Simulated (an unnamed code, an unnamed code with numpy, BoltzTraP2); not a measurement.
# CaS (Oldhamite): hole mobility, acoustic against temperature, fitted and tested on a withheld row

The database entry behind the starting cell differs from later determinations by our own check (0.1 to 0.3 % short, probably kX units), so it need not match the best structure at ambient conditions.

System: CaS (Oldhamite), 1 Ca and 1 S in the cell, space group Fm-3m. Cell as run: a = 4.021, b = 4.021, c = 4.021 Å, angles 60.0, 60.0, 60.0°, 2 atoms. From the study “CaS (Oldhamite): polar coupling, polarons and model mobilities”.

Method: DFT PBE, scalar-relativistic, plane waves, PAW (unnamed code). Settings shared by all rows: cutoff 420 eV. The relaxation-time mobilities include in-scattering, computed again from the inputs after a first pass without it. The continuum model cannot tell whether a carrier traps itself on a few atoms, as holes do in many halides and oxides. Two models stand side by side: the polaron model dresses the carrier and counts polar modes alone, while the relaxation-time model keeps the bare mass and adds acoustic and impurity scattering, so their mobilities need not agree. Hellwarth's formula also reads low where kT is well under the phonon energy, by about 3kT/2ħω. These are closed-form models on parabolic, isotropic bands, good for trends.

Models at n = N_ionised = 1e16 cm^-3; no intervalley or optical deformation scattering.

The table, with one value held back:

```csv
temperature (K),"hole mobility, acoustic (cm²/Vs)"
100,4590
150,2500
200,1620
300,?
400,574
500,411
700,248
```

**Question.** Choose a law, fit it, and give the withheld hole mobility, acoustic (temperature = 300 K).

**Law.** Phonon-limited mobilities often follow a power of the temperature over a limited range, a straight line of ln μ against ln T. Only rows from 200 K up are used. In symbols, ln μ = c0 + c1 ln T, with hole mobility, acoustic in cm²/Vs.

**Fit.** Least squares on 4 rows: the means are 6.01388 for ln T and 6.3187 for ln μ; the sums about the means are Sxx = 0.841449 and Sxy = -1.26036. So c1 = Sxy/Sxx = -1.4978 and c0 = 6.3187 − c1 × 6.01388 = 15.327.

```csv
temperature (K),ln T,ln μ,computed,fit,computed − fit
200,5.2983,7.3902,1620,1621.7,-1.7
400,5.9915,6.3526,574,574.2,-0.2
500,6.2146,6.0186,411,411.1,-0.1
700,6.5511,5.5134,248,248.3,-0.3
```

The exponent is c1 = -1.5, so μ goes as T^-1.5 over this range. This recovers the T^(−3/2) law that the deformation-potential formula has built in.

**Prediction.** At temperature = 300 K, ln T = 5.7038, the fit gives ln μ = 6.7838, so the law predicts 883.5 cm²/Vs. The computed value is 883 cm²/Vs, within one unit of its last digit of the prediction. The row lies between fitted rows, so this is an interpolation.

Measured cost of this study's runs, whether or not they are used above (PBE, CaS, 2 atoms), all on 2 threads of Intel Xeon Platinum 8259CL at 2.50GHz (Skylake/Cascade Lake), shared host:

| program | run | k-mesh | cutoff | dense mesh | runs | wall time |
| --- | --- | --- | --- | --- | --- | --- |
| unnamed code | SCF | 6×6×6 | 420 eV | – | 2 | 0.7 to 8.2 s each |
| unnamed code | SCF | 8×8×8 | 420 eV | – | 1 | 0.81 s |
| unnamed code | SCF, dense-mesh levels and bands, from a saved state | 8×8×8 | 420 eV | 20×20×20 | 1 | 3.1 s |
| unnamed code | SCF and states at listed k-points, from a saved state | 8×8×8 | 420 eV | – | 1 | 1.7 s |
| BoltzTraP2 | BoltzTraP2 interpolation and integration | – | – | 20×20×20 | 1 | 9.5 s |
| unnamed code | SCF and states at listed k-points | 6×6×6 | 420 eV | – | 6 | 0.75 to 8.7 s each |
| unnamed code | DFPT phonons | 8×8×8 | 420 eV | – | 1 | 16 s |

[Launcher and loader lines and one remark on files are left out of these logs.]

[Logs are printed without paths, hosts, clocks, repeated set-up lines and the standing remarks that a program may print on its own settings, such as how far it seeks lower states.]

[Hosts, paths, dates, database ids (printed as entryN), source tags and the programs' standing remarks are cut or masked in the printed files.]
